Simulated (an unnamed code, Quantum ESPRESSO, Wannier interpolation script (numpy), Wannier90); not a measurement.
# MnPt3: anomalous Hall and Nernst conductivities from Wannier functions, part 4 of 4

Wanted: a Wannier model of MnPt3 with spin–orbit coupling, checked against the run, and its Hall response.

Quantum ESPRESSO and Wannier90; PBE, plane waves, spinors with spin–orbit coupling; Wannier interpolation.

So far. Step 9 (Sums over the zone): On the meshes from coarse to fine the spin Hall component z:xy at 300 K reads 797, 808 and 803 (hbar/e) S/cm. The last step changes it by under 1 %, so at the Fermi energy the sum has settled for this model.

## 10. Spin Hall conductivity by postw90

Level of this step: PBE plane-wave DFT on spinors with spin-orbit coupling, PseudoDojo norm-conserving fully relativistic potentials; Wannier interpolation, rigid bands, intrinsic parts; majority spin along the axis (Wannier90).

postw90 gives one component by its own formula, as a check of size and sign.

Input file w.win:

```
(the same file with)
berry = true
berry_task = shc
shc_method = qiao
berry_kmesh = 16 16 16
shc_alpha = 1
shc_beta = 2
shc_gamma = 3
kubo_adpt_smr = false
kubo_smr_fixed_en_width = 0.02
fermi_energy_min = 20.7121
fermi_energy_max = 22.7121
fermi_energy_step = 0.1
```

On the command line:

```sh
OMP_NUM_THREADS=1 mpirun -n 8 postw90.x w > shc.out
```

Log:

```text
[excerpt: banners, tables of k-points and intermediate centres left out]
                                    SYSTEM
                                    ------
                              Lattice Vectors (Ang)
                    a_1     3.900000   0.000000   0.000000
                    a_2     0.000000   3.900000   0.000000
                    a_3     0.000000   0.000000   3.900000
                   Unit Cell Volume:      59.31900  (Ang^3)
                        Reciprocal-Space Vectors (Ang^-1)
                    b_1     1.611073   0.000000   0.000000
                    b_2     0.000000   1.611073   0.000000
                    b_3     0.000000   0.000000   1.611073
 *----------------------------------------------------------------------------*
 |   Site       Fractional Coordinate          Cartesian Coordinate (Ang)     |
 +----------------------------------------------------------------------------+
 | mn   1   0.00000   0.00000   0.00000   |    0.00000   0.00000   0.00000    |
 | pt   1   0.00000   0.50000   0.50000   |    0.00000   1.95000   1.95000    |
 | pt   2   0.50000   0.00000   0.50000   |    1.95000   0.00000   1.95000    |
 | pt   3   0.50000   0.50000   0.00000   |    1.95000   1.95000   0.00000    |
 *----------------------------------------------------------------------------*
 *-------------------------------- POSTW90 -----------------------------------*
 |  Number of Wannier Functions               :                72             |
 |  Number of electrons per state             :                 1             |
 |  Scissor shift applied to conduction bands :             0.000             |
 |  Number of valence bands                   :       not defined             |
 |  Fermi energy     :      21 steps from   20.712 to   22.712 eV             |
[... cut ...]
 +----------------------------------------------------------------------------+
 | Completeness relation is fully satisfied [Eq. (B1), PRB 56, 12847 (1997)]  |
 +----------------------------------------------------------------------------+
 |                  b_k Vectors (Ang^-1) and Weights (Ang^2)                  |
 |                  ----------------------------------------                  |
 |            No.         b_k(x)      b_k(y)      b_k(z)        w_b           |
 |            ---        --------------------------------     --------        |
 +----------------------------------------------------------------------------+
 |                           b_k Directions (Ang^-1)                          |
 |                           -----------------------                          |
 |            No.           x           y           z                         |
 |            ---        --------------------------------                     |
 +----------------------------------------------------------------------------+
 Reading restart information from file w.chk :
 written on   at 20:53:49 ... done
 Reading overlaps from w.mmn in get_AA_R
 Reading spin matrices from w.spn in get_SS_R : Created
 Reading spin matrices from w.spn in get_SHC_R : Created
 Reading overlaps from w.mmn in get_SHC_R
 Properties calculated in module  b e r r y
   * Spin Hall Conductivity
     Qiao's SHC (Phys.Rev.B 98.214402)
     Fermi energy scan
 Calculation started
   k-points       wall      diff
 Interpolation grid: 16 16 16
 Using fixed smearing
       fixed smearing width    0.020 eV
 Output data files related to Spin Hall conductivity:
   * w-shc-fermiscan.dat
 All done: postw90 exiting
```

T = 0 K, mesh [16, 16, 16]. Table of spin Hall conductivity, z:xy by shift of the Fermi energy, zero at the Fermi energy typed for the model:

```csv
shift of the Fermi energy (eV),"spin Hall conductivity, z:xy ((hbar/e) S/cm)"
-1.000,-136
-0.900,148
-0.800,428
-0.700,64.3
-0.600,708
-0.500,1312
-0.400,1311
-0.300,1580
-0.200,512
-0.100,1042
0.000,982
0.100,441
0.200,607
0.300,498
0.400,482
0.500,500
0.600,276
0.700,320
0.800,174
0.900,113
1.000,239
```

The scan is centred on the Fermi energy typed for the model. At zero temperature and on this coarse mesh it is a rough check: at zero shift it gives 982, and the dense sum at 300 K gave 803 for this component, at a Fermi energy moved by -33 meV.

## 11. Size in conductance quanta

The volume an atom is 14.83 Å³, and its cube root, d = 2.46 Å, serves as a length scale. One conductance quantum over that length gives (e²/h)/d = 3.874×10⁻⁵ S / 2.46×10⁻⁸ cm = 1575 S/cm. The computed -1321 S/cm is -0.84 of that. For a sample with a resistivity of 50 μΩ cm (σ = 2×10⁴ S/cm, a value assumed for the example) the Hall angle would be -1321/20000 = -6.6 %.

## 12. What came out

```json
{
  "state": "ferromagnetic",
  "anomalous Hall conductivity at 300 K (yz, zx, xy)": "0, 0, -1321 S/cm",
  "anomalous Nernst conductivity at 300 K": "0, 0, -2.7 A/(m K), in doubt",
  "spin Hall conductivity z:xy (spin:current,field) at 300 K": "803 (hbar/e) S/cm",
  "Wannier functions": "72, miss along the path 6.6 meV r.m.s. near the Fermi energy"
}
```

**Reading.** At 300 K the intrinsic Hall conductivity along the spin axis is -1321 S/cm. The spin Hall conductivity z:xy is 803 (hbar/e) S/cm, a sizeable value. Within ±1.0 eV this spin Hall component is largest in size, about 1334, with the Fermi energy shifted by -0.30 eV; away from zero shift the mesh wasn't checked. In doubt: the Nernst value (not converged in the mesh). A shift of the Fermi energy by ±0.1 eV moves the largest component between -1765 and -905 S/cm, so doping, disorder or another functional can change it much. The curvature is concentrated in small spots (up to 446 Å² on the map), which is why the sums need dense meshes. The search found 19 touching points with a Chern number within 0.2 eV of the Fermi energy; their charges sum to +3, so the list is not whole. In the results only the spin Hall component with the spin along the moments is given; where spin–orbit splittings are small, it also hangs on the damping of close pairs (0.02 eV here). Only the intrinsic part is computed; wherever there are carriers, scattering adds side-jump and skew parts of either sign. The typed magnetic state was kept; it was not shown to be the lowest, and a real sample may order otherwise.

[Logs and program files are shortened in this print: banners, set-up blocks, solver, clock and traceback lines can be left out without a mark of their own.]

[Logs are printed without paths, hosts, clocks, repeated set-up lines and the standing remarks that a program may print on its own settings, such as how far it seeks lower states.]

[Hosts, paths, dates, database ids (printed as entryN), source tags and the programs' standing remarks are cut or masked in the printed files.]

[Where a cell is said to come from a database of computed structures, the database is the Materials Project.]

[Lattice constants of own cells that a recipe calls measured were typed without a cited source.]

[This study's Quantum ESPRESSO runs used version 7.5.]
